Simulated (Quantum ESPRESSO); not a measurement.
# Li2O (Fm-3m): what a setting does to the phonons

Which settings are enough for the phonons of Li2O (Fm-3m)?

Method: DFT LDA, scalar-relativistic, plane waves, PseudoDojo norm-conserving pseudopotentials, in Quantum ESPRESSO 7.5.

The experiments to compare with:

For Li2O, antifluorite (reference compound, spectrum in the supplementary information), “Metastable Cation-Disordered Niobium Tungsten Oxides as Li-ion Battery Anode Materials” (2023, arxiv:2306.08735) gives, by Raman spectroscopy: Raman mode (T2g) about 520 cm⁻¹ [reference compound quoted in passing for comparison; spectrum shown only in the …].

**1. The structure**

It takes space group Fm-3m (No. 225, cubic). The conventional cell has a = 4.610 Å, b = 4.610 Å, c = 4.610 Å, α = 90.00°, β = 90.00°, γ = 90.00°. Li has 4 O at 2.00 Å nearest. Nearest to O lie 8 Li at 2.00 Å. Farther neighbours and most contacts between anions are not listed.

**2. A probe with smearing**

A cheap run with smearing and empty bands tells whether the crystal has a gap, which decides between fixed occupations and smearing later on.

Input file probe.in:

```
 &control
    calculation='scf',
    prefix='x',
    outdir='./tmp',
    pseudo_dir='./pseudo',
    tprnfor=.true.,
    tstress=.true.,
    verbosity='high',
 /
 &system
    ibrav=2,
    celldm(1)=8.71163743,
    nat=3,
    ntyp=2,
    ecutwfc=84.0,
    occupations='smearing',
    smearing='gaussian',
    degauss=0.01,
 /
 &electrons
    conv_thr=1.0d-07,
    mixing_beta=0.7,
    electron_maxstep=100,
 /
ATOMIC_SPECIES
 Li      6.9400  Li.upf
 O      15.9990  O.upf
ATOMIC_POSITIONS crystal
 Li     0.750000000   0.750000000   0.750000000
 Li     0.250000000   0.250000000   0.250000000
 O      0.000000000   0.000000000   0.000000000
K_POINTS automatic
 6 6 6 0 0 0
```

Command:

```console
$ OMP_NUM_THREADS=1 mpirun -n 4 pw.x -nk 4 -in probe.in > probe.out
```

What it wrote:

```text
[banners, grids, parts of the stress and lines that vanish by symmetry left out]
Program PWSCF v.7.5
     bravais-lattice index     =            2
     lattice parameter (alat)  =       8.7116  a.u.
[...]
kinetic-energy cutoff     =      84.0000  Ry
     charge density cutoff     =     336.0000  Ry
     scf convergence threshold =      1.0E-07
[...]
Exchange-correlation= SLA  PW   NOGX NOGC
                           (   1   4   0   0   0   0   0)
[...]
48 Sym. Ops., with inversion, found
[...]
(     0          1          0      )
                  (     0          0          1      )
[...]
(  0.0000000  1.0000000  0.0000000 )
                  (  0.0000000  0.0000000  1.0000000 )
[...]
(     1          0         -1      )
                  (     0          0         -1      )
[...]
(     0          1         -1      )
                  (     0          1          0      )
[...]
( -1.0000000  0.0000000  0.0000000 )
                  (  0.0000000  1.0000000  0.0000000 )
[...]
number of k points=    16  Gaussian smearing, width (Ry)=  0.0100
[...]
End of self-consistent calculation
[...]
the Fermi energy is     3.6563 ev
!    total energy              =     -61.75119427 Ry
[...]
convergence has been achieved in   7 iterations
[...]
atom    1 type  1   force =     0.00000000    0.00000000   -0.00000000
     atom    2 type  1   force =     0.00000000    0.00000000    0.00000000
     atom    3 type  2   force =    -0.00000000   -0.00000000    0.00000000
[...]
Total force =     0.000000     Total SCF correction =     0.000000
[...]
total   stress  (Ry/bohr**3)                   (kbar)     P=      -63.88
[...]
XML data file, charge density, pseudopotentials, collected wavefunctions

   JOB DONE.
```

It took 2.1 s on 4 MPI ranks of Arm Neoverse V1, shared host; 7.9 s of CPU time.

Read from the output:

```yaml
volume_per_atom: 8.164 Å³
pressure: -6.388 GPa
gap_on_the_k_mesh: 4.840 eV
```

A gap of 4.8 eV opens on this mesh, so the crystal is taken as an insulator; the start stands at -6.4 GPa.

**3. Relaxation**

The relaxation runs at a cutoff a fifth above that of the response, since stress converges more slowly with the basis than frequencies do. Forces and stress are brought to rest with tight thresholds.

Input file relax.in:

```
 &control
    calculation='vc-relax',
    prefix='x',
    outdir='./tmp',
    pseudo_dir='./pseudo',
    tprnfor=.true.,
    tstress=.true.,
    forc_conv_thr=2.0d-05,
    etot_conv_thr=1.0d-07,
    nstep=40,
 /
 &system
    ibrav=2,
    celldm(1)=8.71163743,
    nat=3,
    ntyp=2,
    ecutwfc=101,
    occupations='fixed',
    nbnd=8,
 /
 &electrons
    conv_thr=1.0d-11,
    mixing_beta=0.7,
    electron_maxstep=100,
 /
 &ions
 /
 &cell
    press_conv_thr=0.2,
 /
ATOMIC_SPECIES
 Li      6.9400  Li.upf
 O      15.9990  O.upf
ATOMIC_POSITIONS crystal
 Li     0.750000000   0.750000000   0.750000000
 Li     0.250000000   0.250000000   0.250000000
 O      0.000000000   0.000000000   0.000000000
K_POINTS automatic
 8 8 8 0 0 0
```

Command:

```console
$ OMP_NUM_THREADS=1 mpirun -n 4 pw.x -nk 4 -in relax.in > relax.out
```

What it wrote:

```text
[banners, grids, parts of the stress and lines that vanish by symmetry left out]
[banner, memory and clock lines left out]
Program PWSCF v.7.5

[...]
kinetic-energy cutoff     =     101.0000  Ry
     charge density cutoff     =     404.0000  Ry
     scf convergence threshold =      1.0E-11
[...]
energy convergence thresh.=      1.0E-07
     force convergence thresh. =      2.0E-05
     press convergence thresh. =      2.0E-01
     Exchange-correlation= SLA  PW   NOGX NOGC
                           (   1   4   0   0   0   0   0)
[...]
48 Sym. Ops., with inversion, found
[...]
number of k points=    29
[...]
End of self-consistent calculation
[...]
highest occupied, lowest unoccupied level (ev):     2.4691    7.3098
!    total energy              =     -61.75122325 Ry
[...]
convergence has been achieved in  11 iterations
[...]
atom    1 type  1   force =     0.00000000    0.00000000    0.00000000
     atom    2 type  1   force =     0.00000000    0.00000000    0.00000000
     atom    3 type  2   force =     0.00000000    0.00000000    0.00000000
     Total force =     0.000000     Total SCF correction =     0.000000
[...]
total   stress  (Ry/bohr**3)                   (kbar)     P=      -63.35
[...]
number of bfgs steps    =   0
[...]
CELL_PARAMETERS (alat=  8.71163743)
[...]
ATOMIC_POSITIONS (crystal)
Li               0.7500000000        0.7500000000        0.7500000000
Li               0.2500000000        0.2500000000        0.2500000000
O                0.0000000000        0.0000000000        0.0000000000
[...]
New effective cutoffs (rho, wfc):  412.50  103.19
[...]
End of self-consistent calculation
[...]
highest occupied, lowest unoccupied level (ev):     2.6910    7.5915
!    total energy              =     -61.75308244 Ry
[...]
convergence has been achieved in   6 iterations
[...]
atom    1 type  1   force =    -0.00000000    0.00000000   -0.00000000
     atom    2 type  1   force =     0.00000000   -0.00000000    0.00000000
     atom    3 type  2   force =     0.00000000    0.00000000    0.00000000
     Total force =     0.000000     Total SCF correction =     0.000000
[...]
total   stress  (Ry/bohr**3)                   (kbar)     P=      -39.55
[...]
number of bfgs steps    =   1
[...]
CELL_PARAMETERS (alat=  8.71163743)
[...]
ATOMIC_POSITIONS (crystal)
Li               0.7500000000        0.7500000000        0.7500000000
[...]
New effective cutoffs (rho, wfc):  426.31  106.65
[...]
End of self-consistent calculation
[...]
highest occupied, lowest unoccupied level (ev):     3.0449    8.0351
!    total energy              =     -61.75407928 Ry
[...]
convergence has been achieved in   8 iterations
[...]
atom    1 type  1   force =    -0.00000000    0.00000000    0.00000000
     atom    2 type  1   force =     0.00000000    0.00000000   -0.00000000
     atom    3 type  2   force =    -0.00000000   -0.00000000   -0.00000000
     Total force =     0.000000     Total SCF correction =     0.000000
[...]
total   stress  (Ry/bohr**3)                   (kbar)     P=        3.28
[...]
number of bfgs steps    =   2
[...]
CELL_PARAMETERS (alat=  8.71163743)
[...]
ATOMIC_POSITIONS (crystal)
[...]
New effective cutoffs (rho, wfc):  425.25  106.38
[...]
End of self-consistent calculation
[...]
highest occupied, lowest unoccupied level (ev):     3.0177    8.0012
!    total energy              =     -61.75408512 Ry
[...]
convergence has been achieved in   5 iterations
[...]
atom    1 type  1   force =     0.00000000    0.00000000   -0.00000000
     atom    2 type  1   force =     0.00000000    0.00000000    0.00000000
     atom    3 type  2   force =     0.00000000    0.00000000   -0.00000000
     Total force =     0.000000     Total SCF correction =     0.000000
[...]
total   stress  (Ry/bohr**3)                   (kbar)     P=       -0.23
[...]
number of bfgs steps    =   3
[...]
CELL_PARAMETERS (alat=  8.71163743)
[...]
ATOMIC_POSITIONS (crystal)
[...]
New effective cutoffs (rho, wfc):  425.32  106.40
[...]
End of self-consistent calculation
[...]
highest occupied, lowest unoccupied level (ev):     3.0195    8.0034
!    total energy              =     -61.75408515 Ry
[...]
convergence has been achieved in   4 iterations
[...]
atom    1 type  1   force =     0.00000000   -0.00000000   -0.00000000
     atom    2 type  1   force =     0.00000000    0.00000000   -0.00000000
     atom    3 type  2   force =     0.00000000    0.00000000    0.00000000
     Total force =     0.000000     Total SCF correction =     0.000000
[...]
total   stress  (Ry/bohr**3)                   (kbar)     P=       -0.00
[...]
bfgs converged in   5 scf cycles and   4 bfgs steps
[...]
End of BFGS Geometry Optimization
     Final enthalpy           =     -61.7540851516 Ry
     File ./tmp/x.bfgs deleted, as requested
[...]
CELL_PARAMETERS (alat=  8.71163743)
[...]
ATOMIC_POSITIONS (crystal)
[...]
Li               0.2500000000        0.2500000000        0.2500000000
O               -0.0000000000        0.0000000000       -0.0000000000
[...]
Final scf calculation at the relaxed structure.
[...]
kinetic-energy cutoff     =     101.0000  Ry
     charge density cutoff     =     404.0000  Ry
     scf convergence threshold =      1.0E-13
[...]
press convergence thresh. =      2.0E-01
     Exchange-correlation= SLA  PW   NOGX NOGC
                           (   1   4   0   0   0   0   0)
[...]
48 Sym. Ops., with inversion, found
[...]
number of k points=    29
[...]
End of self-consistent calculation
[...]
highest occupied, lowest unoccupied level (ev):     3.0195    8.0034
!    total energy              =     -61.75408279 Ry
[...]
convergence has been achieved in  13 iterations
[...]
atom    1 type  1   force =     0.00000000    0.00000000    0.00000000
     atom    2 type  1   force =     0.00000000    0.00000000    0.00000000
     atom    3 type  2   force =     0.00000000   -0.00000000    0.00000000
     Total force =     0.000000     Total SCF correction =     0.000000
[...]
total   stress  (Ry/bohr**3)                   (kbar)     P=       -0.01
[...]
XML data file, charge density, pseudopotentials, collected wavefunctions
```

Elapsed: 18 s, on 4 MPI ranks; 72 s of CPU time.

The steps of the relaxation:

| step | energy less that of the first step (eV) | largest force (eV/Å) | pressure (GPa) | volume (Å³) |
| --- | --- | --- | --- | --- |
| 1 | 0.0000 | 0.0000 | -6.33 | 24.49 |
| 2 | -0.0253 | 0.0000 | -3.95 | 23.71 |
| 3 | -0.0389 | 0.0000 | 0.33 | 22.57 |
| 4 | -0.0389 | 0.0000 | -0.02 | 22.65 |
| 5 | -0.0389 | 0.0000 | 0.00 | 22.65 |
| 6 | -0.0389 | 0.0000 | 0.00 | 22.65 |

| conventional cell, symmetrised | before | after | change |
| --- | --- | --- | --- |
| a (Å) | 4.610 | 4.491 | -2.6 % |
| b (Å) | 4.610 | 4.491 | -2.6 % |
| c (Å) | 4.610 | 4.491 | -2.6 % |
| volume (Å³/atom) | 8.16 | 7.55 | -7.5 % |

The relaxed structure:

```
Li O
1.0
    -2.24555    0.00000    2.24555
     0.00000    2.24555    2.24555
    -2.24555    2.24555    0.00000
Li O
2 1
Direct
  0.75000 0.75000 0.75000
  0.25000 0.25000 0.25000
  0.00000 0.00000 0.00000
```

The last row of the table of steps is pw.x's closing run on a basis chosen anew for the final cell, so its energy can jump.

Numbers from this step:

* volume per atom: 7.549 Å³
* pressure: -0.001 GPa
* gap on the k-mesh: 4.984 eV

The volume changes by -7.5 % from the cell with which this run began.

**4. Self-consistent run for the response**

Perturbation theory inherits every error of the wavefunctions, so the threshold is set near the limit of the arithmetic. With a gap, occupations are fixed, which also allows the response to an electric field.

Input file scf.in:

```
 &control
    calculation='scf',
    prefix='x',
    outdir='./tmp',
    pseudo_dir='./pseudo',
    tprnfor=.true.,
    tstress=.true.,
 /
 &system
    ibrav=2,
    celldm(1)=8.48694095,
    nat=3,
    ntyp=2,
    ecutwfc=84.0,
    occupations='fixed',
    nbnd=8,
 /
 &electrons
    conv_thr=1.0d-12,
    mixing_beta=0.7,
    electron_maxstep=100,
 /
ATOMIC_SPECIES
 Li      6.9400  Li.upf
 O      15.9990  O.upf
ATOMIC_POSITIONS crystal
 Li     0.750000000   0.750000000   0.750000000
 Li     0.250000000   0.250000000   0.250000000
 O      0.000000000   0.000000000   0.000000000
K_POINTS automatic
 8 8 8 0 0 0
```

Command:

```console
$ OMP_NUM_THREADS=1 mpirun -n 4 pw.x -nk 4 -in scf.in > scf.out
```

What it wrote:

```text
[banners, grids, parts of the stress and lines that vanish by symmetry left out]
[banner, memory and clock lines left out]
Program PWSCF v.7.5

[...]
kinetic-energy cutoff     =      84.0000  Ry
     charge density cutoff     =     336.0000  Ry
     scf convergence threshold =      1.0E-12
[...]
Exchange-correlation= SLA  PW   NOGX NOGC
                           (   1   4   0   0   0   0   0)
[...]
48 Sym. Ops., with inversion, found
[...]
number of k points=    29
[...]
End of self-consistent calculation
[...]
highest occupied, lowest unoccupied level (ev):     3.0195    8.0034
!    total energy              =     -61.75405748 Ry
[...]
convergence has been achieved in  12 iterations
[...]
atom    1 type  1   force =     0.00000000    0.00000000   -0.00000000
     atom    2 type  1   force =     0.00000000    0.00000000    0.00000000
     atom    3 type  2   force =     0.00000000    0.00000000    0.00000000
     Total force =     0.000000     Total SCF correction =     0.000000
[...]
total   stress  (Ry/bohr**3)                   (kbar)     P=       -0.32
[...]
XML data file, charge density, pseudopotentials, collected wavefunctions
```

Wall time 3.8 s (4 MPI ranks); 15 s of CPU time.

Read from the output:

```
pressure : -0.032 GPa
```

The cell stands at -0.032 GPa, close enough for phonons.

(Part 1 of 5 ends here.)

[Host names and launcher messages were left out of these logs when they were recorded.]

[Logs are printed without paths, hosts, clocks, repeated set-up lines and the standing remarks that a program may print on its own settings, such as how far it seeks lower states.]

[Hosts, paths, dates, database ids (printed as entryN), source tags and the programs' standing remarks are cut or masked in the printed files.]
